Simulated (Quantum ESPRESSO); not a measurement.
# Mn2As: which magnetic order is lowest, part 2 of 2

Does Mn2As prefer parallel or opposed moments, or none?

Quantum ESPRESSO 7.5; PBE; plane waves with GBRV 1.5 PBE potentials, no spin-orbit coupling.

So far, absolute magnetization (μB): step 2 (run 1 (ferro ++++)) 11.3; step 3 (run 2, typed as antiferro +−+−) 12.3.

### Step 4. Run 3 (antiferro q=(0,0,1/2) +−−++−−+)

This order needs a doubled cell of 12 atoms. The wavevector q is in fractions of the reciprocal vectors of the crystal's primitive cell, as the cells of these inputs are built from it; moments change sign between cells as cos(2π q·R).

pw.in reads:

```
&CONTROL
  calculation = 'scf'
  prefix = 'pwscf'
  outdir = './tmp'
  pseudo_dir = './pseudo'
  disk_io = 'nowf'
/
&SYSTEM
  ibrav = 0
  celldm(1) = 8
  nat = 12
  ntyp = 3
  ecutwfc = 40
  ecutrho = 280
  nbnd = 87
  occupations = 'smearing'
  smearing = 'fd'
  degauss = 0.00367493
  nspin = 2
  starting_magnetization(1) = 0.2333
  starting_magnetization(2) = -0.2333
  starting_magnetization(3) = 0
/
&ELECTRONS
  conv_thr = 2.4d-08
  electron_maxstep = 150
  mixing_beta = 0.3
/
ATOMIC_SPECIES
Mn1    54.9380 mn_pbe_v1.5.uspp.F.UPF
Mn2    54.9380 mn_pbe_v1.5.uspp.F.UPF
As     74.9216 as_pbe_v1.uspp.F.UPF
CELL_PARAMETERS alat
   0.8902972204643    0.0000000000000    0.0000000000000
   0.0000000000000    0.8902972204643    0.0000000000000
   0.0000000000000    0.0000000000000    2.9659251526001
ATOMIC_POSITIONS crystal
Mn1     0.0000000000    0.0000000000    0.0000000000
Mn2     0.0000000000    0.0000000000    0.5000000000
Mn2     0.5000000000    0.5000000000    0.0000000000
Mn1     0.5000000000    0.5000000000    0.5000000000
Mn1     0.5000000000    0.0000000000    0.3350000000
Mn2     0.5000000000    0.0000000000    0.8350000000
Mn2     0.0000000000    0.5000000000    0.1650000000
Mn1     0.0000000000    0.5000000000    0.6650000000
As      0.5000000000    0.0000000000    0.1325000000
As      0.5000000000    0.0000000000    0.6325000000
As      0.0000000000    0.5000000000    0.3675000000
As      0.0000000000    0.5000000000    0.8675000000
K_POINTS automatic
8 8 4 0 0 0
```

Command:

```sh
$ OMP_NUM_THREADS=1 mpirun -n 4 pw.x -nk 4 -in pw.in > pw.out
```

What it wrote:

```text
     [... lines left out ...]
Program PWSCF v.7.5 starts
     [... lines left out ...]
     number of atoms/cell      =           12
     [... lines left out ...]
     number of electrons       =       140.00
     number of Kohn-Sham states=           87
     kinetic-energy cutoff     =      40.0000  Ry
     charge density cutoff     =     280.0000  Ry
     scf convergence threshold =      2.4E-08
     [... lines left out ...]
      8 Sym. Ops. (no inversion) found
     [... lines left out ...]
     number of k points=    45  Fermi-Dirac smearing, width (Ry)=  0.0037
     [... lines left out ...]
     iteration # 45     ecut=    40.00 Ry     beta= 0.30
     [... lines left out ...]
     Magnetic moment per site  (integrated on atomic sphere of radius R)
     atom   1 (R=0.245)  charge= 13.3565  magn=  2.5889
     atom   2 (R=0.245)  charge= 13.3565  magn= -2.5888
     atom   3 (R=0.245)  charge= 13.3802  magn= -2.1040
     atom   4 (R=0.245)  charge= 13.3801  magn=  2.1033
     atom   5 (R=0.245)  charge= 13.2002  magn=  3.3814
     atom   6 (R=0.245)  charge= 13.2002  magn= -3.3815
     atom   7 (R=0.245)  charge= 13.2002  magn= -3.3815
     atom   8 (R=0.245)  charge= 13.2002  magn=  3.3814
     atom   9 (R=0.245)  charge=  2.9160  magn= -0.0144
     atom  10 (R=0.245)  charge=  2.9160  magn=  0.0144
     atom  11 (R=0.245)  charge=  2.9160  magn=  0.0144
     atom  12 (R=0.245)  charge=  2.9160  magn= -0.0144
     [... lines left out ...]
     the Fermi energy is    13.8467 ev
!    total energy              =   -1850.85099411 Ry
     estimated scf accuracy    <          9.4E-09 Ry
     smearing contrib. (-TS)   =      -0.00649006 Ry
     [... lines left out ...]
     total magnetization       =    -0.00 Bohr mag/cell
     absolute magnetization    =    24.89 Bohr mag/cell
     convergence has been achieved in  45 iterations
```

Wall time 16 min (4 MPI ranks of Arm Neoverse V2, shared host); peak memory 1.4 GiB.

Spin moment in the atom's sphere by atom:

```csv
atom,spin moment in the atom's sphere (μB)
Mn1,2.59
Mn2,-2.59
Mn3,-2.10
Mn4,2.10
Mn5,3.38
Mn6,-3.38
Mn7,-3.38
Mn8,3.38
As9,-0.01
As10,0.01
As11,0.01
As12,-0.01
```

Numbers from this step:

```
smearing term TS       : 0.08830 eV
magnetization          : 0 μB
absolute magnetization : 24.89 μB
final state            : antiferromagnetic
```

### Step 5. Run 4, typed as antiferro q=(0,0,1/2) +−+−+−−+

The cell is doubled to 12 atoms to hold this order.

Edit pw.in of step 4 so:

```diff
@@ -39,4 +39,4 @@
 Mn2     0.0000000000    0.0000000000    0.5000000000
-Mn2     0.5000000000    0.5000000000    0.0000000000
-Mn1     0.5000000000    0.5000000000    0.5000000000
+Mn1     0.5000000000    0.5000000000    0.0000000000
+Mn2     0.5000000000    0.5000000000    0.5000000000
 Mn1     0.5000000000    0.0000000000    0.3350000000
```

What it wrote:

```text
     [... lines left out ...]
Program PWSCF v.7.5 starts
     [... lines left out ...]
     number of atoms/cell      =           12
     [... lines left out ...]
     number of electrons       =       140.00
     number of Kohn-Sham states=           87
     kinetic-energy cutoff     =      40.0000  Ry
     charge density cutoff     =     280.0000  Ry
     scf convergence threshold =      2.4E-08
     [... lines left out ...]
     16 Sym. Ops., with inversion, found ( 8 have fractional translation)
     [... lines left out ...]
     number of k points=    45  Fermi-Dirac smearing, width (Ry)=  0.0037
     [... lines left out ...]
     iteration # 22     ecut=    40.00 Ry     beta= 0.30
     [... lines left out ...]
     Magnetic moment per site  (integrated on atomic sphere of radius R)
     atom   1 (R=0.245)  charge= 13.3759  magn=  2.0053
     atom   2 (R=0.245)  charge= 13.3759  magn= -2.0051
     atom   3 (R=0.245)  charge= 13.3759  magn=  2.0053
     atom   4 (R=0.245)  charge= 13.3759  magn= -2.0051
     atom   5 (R=0.245)  charge= 13.1887  magn=  3.4367
     atom   6 (R=0.245)  charge= 13.1886  magn= -3.4367
     atom   7 (R=0.245)  charge= 13.1886  magn= -3.4367
     atom   8 (R=0.245)  charge= 13.1887  magn=  3.4367
     atom   9 (R=0.245)  charge=  2.9142  magn= -0.0525
     atom  10 (R=0.245)  charge=  2.9142  magn=  0.0525
     atom  11 (R=0.245)  charge=  2.9142  magn=  0.0525
     atom  12 (R=0.245)  charge=  2.9142  magn= -0.0525
     [... lines left out ...]
     the Fermi energy is    13.7682 ev
!    total energy              =   -1850.90926900 Ry
     estimated scf accuracy    <          8.0E-09 Ry
     smearing contrib. (-TS)   =      -0.00541498 Ry
     [... lines left out ...]
     total magnetization       =     0.00 Bohr mag/cell
     absolute magnetization    =    23.67 Bohr mag/cell
     convergence has been achieved in  22 iterations
```

Elapsed: 8.1 min, on 4 MPI ranks; peak memory 1.4 GiB.

Numbers from this step:

```
smearing term TS       : 0.07367 eV
magnetization          : 0 μB
absolute magnetization : 23.67 μB
final state            : antiferromagnetic
largest moment         : 3.437 μB
```

### Step 6. Run 5, typed as antiferro q=(1/2,1/2,1/2) +−+−+−+−

The cell is doubled to 12 atoms to hold this order.

pw.in reads:

```
&CONTROL
  calculation = 'scf'
  prefix = 'pwscf'
  outdir = './tmp'
  pseudo_dir = './pseudo'
  disk_io = 'nowf'
/
&SYSTEM
  ibrav = 0
  celldm(1) = 8
  nat = 12
  ntyp = 3
  ecutwfc = 40
  ecutrho = 280
  nbnd = 87
  occupations = 'smearing'
  smearing = 'fd'
  degauss = 0.00367493
  nspin = 2
  starting_magnetization(1) = 0.2333
  starting_magnetization(2) = -0.2333
  starting_magnetization(3) = 0
/
&ELECTRONS
  conv_thr = 2.4d-08
  electron_maxstep = 150
  mixing_beta = 0.3
/
ATOMIC_SPECIES
Mn1    54.9380 mn_pbe_v1.5.uspp.F.UPF
Mn2    54.9380 mn_pbe_v1.5.uspp.F.UPF
As     74.9216 as_pbe_v1.uspp.F.UPF
CELL_PARAMETERS alat
   1.7805944409286    0.0000000000000    0.0000000000000
   0.8902972204643    0.8902972204643    0.0000000000000
   0.8902972204643    0.0000000000000    1.4829625763001
ATOMIC_POSITIONS crystal
Mn1     0.0000000000    0.0000000000    0.0000000000
Mn2     0.5000000000    0.0000000000    0.0000000000
Mn1     0.0000000000    0.5000000000    0.0000000000
Mn2     0.5000000000    0.5000000000    0.0000000000
Mn1     0.9150000000    0.0000000000    0.6700000000
Mn2     0.4150000000    0.0000000000    0.6700000000
Mn1     0.5850000000    0.5000000000    0.3300000000
Mn2     0.0850000000    0.5000000000    0.3300000000
As      0.1175000000    0.0000000000    0.2650000000
As      0.6175000000    0.0000000000    0.2650000000
As      0.3825000000    0.5000000000    0.7350000000
As      0.8825000000    0.5000000000    0.7350000000
K_POINTS automatic
4 8 8 0 0 0
```

What it wrote:

```text
     [... lines left out ...]
Program PWSCF v.7.5 starts
     [... lines left out ...]
     number of atoms/cell      =           12
     [... lines left out ...]
     number of electrons       =       140.00
     number of Kohn-Sham states=           87
     kinetic-energy cutoff     =      40.0000  Ry
     charge density cutoff     =     280.0000  Ry
     scf convergence threshold =      2.4E-08
     [... lines left out ...]
      4 Sym. Ops. (no inversion) found ( 2 have fractional translation)
     [... lines left out ...]
     number of k points=    55  Fermi-Dirac smearing, width (Ry)=  0.0037
     [... lines left out ...]
     iteration # 21     ecut=    40.00 Ry     beta= 0.30
     [... lines left out ...]
     Magnetic moment per site  (integrated on atomic sphere of radius R)
     atom   1 (R=0.245)  charge= 13.3748  magn=  2.3545
     atom   2 (R=0.245)  charge= 13.3758  magn= -2.3547
     atom   3 (R=0.245)  charge= 13.3748  magn=  2.3545
     atom   4 (R=0.245)  charge= 13.3758  magn= -2.3547
     atom   5 (R=0.245)  charge= 13.2004  magn=  3.4137
     atom   6 (R=0.245)  charge= 13.2005  magn= -3.4137
     atom   7 (R=0.245)  charge= 13.2004  magn=  3.4137
     atom   8 (R=0.245)  charge= 13.2005  magn= -3.4137
     atom   9 (R=0.245)  charge=  2.9168  magn= -0.0099
     atom  10 (R=0.245)  charge=  2.9168  magn=  0.0099
     atom  11 (R=0.245)  charge=  2.9168  magn= -0.0099
     atom  12 (R=0.245)  charge=  2.9168  magn=  0.0099
     [... lines left out ...]
     the Fermi energy is    13.7087 ev
!    total energy              =   -1850.84371563 Ry
     estimated scf accuracy    <       0.00000001 Ry
     smearing contrib. (-TS)   =      -0.00597595 Ry
     [... lines left out ...]
     total magnetization       =     0.00 Bohr mag/cell
     absolute magnetization    =    24.99 Bohr mag/cell
     convergence has been achieved in  21 iterations
```

It took 11 min on 4 MPI ranks; peak memory 1.5 GiB.

Numbers from this step:

- smearing term TS: 0.08131 eV
- magnetization: 0 μB
- absolute magnetization: 24.99 μB
- final state: antiferromagnetic
- largest moment: 3.414 μB

### Step 7. Run 6, typed as antiferro q=(0,1/2,1/2) +−+−−++−

This order needs a doubled cell of 12 atoms.

pw.in reads:

```
&CONTROL
  calculation = 'scf'
  prefix = 'pwscf'
  outdir = './tmp'
  pseudo_dir = './pseudo'
  disk_io = 'nowf'
/
&SYSTEM
  ibrav = 0
  celldm(1) = 8
  nat = 12
  ntyp = 3
  ecutwfc = 40
  ecutrho = 280
  nbnd = 87
  occupations = 'smearing'
  smearing = 'fd'
  degauss = 0.00367493
  nspin = 2
  starting_magnetization(1) = 0.2333
  starting_magnetization(2) = -0.2333
  starting_magnetization(3) = 0
/
&ELECTRONS
  conv_thr = 2.4d-08
  electron_maxstep = 150
  mixing_beta = 0.3
/
ATOMIC_SPECIES
Mn1    54.9380 mn_pbe_v1.5.uspp.F.UPF
Mn2    54.9380 mn_pbe_v1.5.uspp.F.UPF
As     74.9216 as_pbe_v1.uspp.F.UPF
CELL_PARAMETERS alat
   0.8902972204643    0.0000000000000    0.0000000000000
   0.0000000000000    1.7805944409286    0.0000000000000
   0.0000000000000    0.8902972204643    1.4829625763001
ATOMIC_POSITIONS crystal
Mn1     0.0000000000    0.0000000000    0.0000000000
Mn2     0.0000000000    0.5000000000    0.0000000000
Mn1     0.5000000000    0.2500000000    0.0000000000
Mn2     0.5000000000    0.7500000000    0.0000000000
Mn2     0.5000000000    0.6650000000    0.6700000000
Mn1     0.5000000000    0.1650000000    0.6700000000
Mn1     0.0000000000    0.0850000000    0.3300000000
Mn2     0.0000000000    0.5850000000    0.3300000000
As      0.5000000000    0.8675000000    0.2650000000
As      0.5000000000    0.3675000000    0.2650000000
As      0.0000000000    0.8825000000    0.7350000000
As      0.0000000000    0.3825000000    0.7350000000
K_POINTS automatic
8 4 8 0 0 0
```

What it wrote:

```text
     [... lines left out ...]
Program PWSCF v.7.5 starts
     [... lines left out ...]
     number of atoms/cell      =           12
     [... lines left out ...]
     number of electrons       =       140.00
     number of Kohn-Sham states=           87
     kinetic-energy cutoff     =      40.0000  Ry
     charge density cutoff     =     280.0000  Ry
     scf convergence threshold =      2.4E-08
     [... lines left out ...]
      4 Sym. Ops., with inversion, found ( 2 have fractional translation)
     [... lines left out ...]
     number of k points=    90  Fermi-Dirac smearing, width (Ry)=  0.0037
     [... lines left out ...]
     iteration # 22     ecut=    40.00 Ry     beta= 0.30
     [... lines left out ...]
     Magnetic moment per site  (integrated on atomic sphere of radius R)
     atom   1 (R=0.245)  charge= 13.3760  magn=  2.4895
     atom   2 (R=0.245)  charge= 13.3760  magn= -2.4895
     atom   3 (R=0.245)  charge= 13.3760  magn=  2.4895
     atom   4 (R=0.245)  charge= 13.3760  magn= -2.4895
     atom   5 (R=0.245)  charge= 13.1996  magn= -3.4226
     atom   6 (R=0.245)  charge= 13.1997  magn=  3.4226
     atom   7 (R=0.245)  charge= 13.1997  magn=  3.4226
     atom   8 (R=0.245)  charge= 13.1996  magn= -3.4226
     atom   9 (R=0.245)  charge=  2.9132  magn=  0.0062
     atom  10 (R=0.245)  charge=  2.9132  magn= -0.0062
     atom  11 (R=0.245)  charge=  2.9132  magn= -0.0062
     atom  12 (R=0.245)  charge=  2.9132  magn=  0.0062
     [... lines left out ...]
     the Fermi energy is    13.7882 ev
!    total energy              =   -1850.84095098 Ry
     estimated scf accuracy    <       0.00000002 Ry
     smearing contrib. (-TS)   =      -0.00641206 Ry
     [... lines left out ...]
     total magnetization       =    -0.00 Bohr mag/cell
     absolute magnetization    =    25.58 Bohr mag/cell
     convergence has been achieved in  22 iterations
```

The job ended after 16 min (4 MPI ranks; peak memory 2 GiB; 63 min of CPU time).

Read from the output:

* smearing term TS: 0.08724 eV
* magnetization: 0 μB
* absolute magnetization: 25.58 μB
* final state: antiferromagnetic
* largest moment: 3.423 μB

### Step 8. Run 7 (no spin polarisation)

pw.in reads:

```
&CONTROL
  calculation = 'scf'
  prefix = 'pwscf'
  outdir = './tmp'
  pseudo_dir = './pseudo'
  disk_io = 'nowf'
/
&SYSTEM
  ibrav = 0
  celldm(1) = 8
  nat = 6
  ntyp = 2
  ecutwfc = 40
  ecutrho = 280
  nbnd = 46
  occupations = 'smearing'
  smearing = 'fd'
  degauss = 0.00367493
/
&ELECTRONS
  conv_thr = 1.2d-08
  electron_maxstep = 150
  mixing_beta = 0.3
/
ATOMIC_SPECIES
Mn     54.9380 mn_pbe_v1.5.uspp.F.UPF
As     74.9216 as_pbe_v1.uspp.F.UPF
CELL_PARAMETERS alat
   0.8902972204643    0.0000000000000    0.0000000000000
   0.0000000000000    0.8902972204643    0.0000000000000
   0.0000000000000    0.0000000000000    1.4829625763001
ATOMIC_POSITIONS crystal
Mn      0.0000000000    0.0000000000    0.0000000000
Mn      0.5000000000    0.5000000000    0.0000000000
Mn      0.5000000000    0.0000000000    0.6700000000
Mn      0.0000000000    0.5000000000    0.3300000000
As      0.5000000000    0.0000000000    0.2650000000
As      0.0000000000    0.5000000000    0.7350000000
K_POINTS automatic
8 8 8 0 0 0
```

What it wrote:

```text
     [... lines left out ...]
Program PWSCF v.7.5 starts
     [... lines left out ...]
     number of atoms/cell      =            6
     [... lines left out ...]
     number of electrons       =        70.00
     number of Kohn-Sham states=           46
     kinetic-energy cutoff     =      40.0000  Ry
     charge density cutoff     =     280.0000  Ry
     scf convergence threshold =      1.2E-08
     [... lines left out ...]
     16 Sym. Ops., with inversion, found ( 8 have fractional translation)
     [... lines left out ...]
     number of k points=    75  Fermi-Dirac smearing, width (Ry)=  0.0037
     [... lines left out ...]
     iteration # 17     ecut=    40.00 Ry     beta= 0.30
     [... lines left out ...]
     the Fermi energy is    13.3524 ev
!    total energy              =    -925.27283066 Ry
     estimated scf accuracy    <          1.1E-09 Ry
     smearing contrib. (-TS)   =      -0.00604089 Ry
     [... lines left out ...]
     convergence has been achieved in  17 iterations
```

Wall time 51 s (4 MPI ranks); peak memory 0.55 GiB.

Read from the output:

* smearing term TS: 0.08219 eV
* final state: non-magnetic (no spin polarisation)

### Step 9. Ranking

An order is kept where moments of 0.15 μB or more survive with the typed signs; meshes match where a doubled cell samples the same k points as the first cell.

Orders:

```csv
start,final state,typed order kept,energy over the lowest (meV a seeded atom),largest site moment (μB),net moment (μB a cell of the first run),mesh matched,CPU time (s)
ferro ++++,ferromagnetic,yes,109.9,3.244,10.56,yes,469.6
antiferro +-+-,antiferromagnetic,yes,87.17,3.371,0,yes,874.6
"antiferro q=(0,0,1/2) +--++--+",antiferromagnetic,yes,99.11,3.381,0,yes,3895
"antiferro q=(0,0,1/2) +-+-+--+",antiferromagnetic,yes,0,3.437,0,yes,1952
"antiferro q=(1/2,1/2,1/2) +-+-+-+-",antiferromagnetic,yes,111.5,3.414,0,yes,2687
"antiferro q=(0,1/2,1/2) +-+--++-",antiferromagnetic,yes,116.2,3.423,0,yes,3775
no spin polarisation,non-magnetic,-,618.4,0,0,yes,201.8
```

### Step 10. What came out

| Quantity | Value |
| --- | --- |
| lowest state found | antiferromagnetic (from antiferro q=(0,0,1/2) +-+-+--+) |
| largest site moment | 3.44 μB |
| next state with moments | antiferromagnetic, 87.2 meV a seeded atom higher |
| state without moments | 618 meV a seeded atom higher |

**Reading.** Forming the moments gains more than four times the spread of the orders, as local moments do. Only these 7 starts were compared; other wavevectors, canted and longer-period orders were not.

[Logs and program files are shortened in this print: banners, set-up blocks, solver, clock and traceback lines can be left out without a mark of their own.]

[Logs are printed without paths, hosts, clocks, repeated set-up lines and the standing remarks that a program may print on its own settings, such as how far it seeks lower states.]

[Hosts, paths, dates, database ids (printed as entryN), source tags and the programs' standing remarks are cut or masked in the printed files.]

[Where a cell is said to come from a database of computed structures, the database is the Materials Project.]
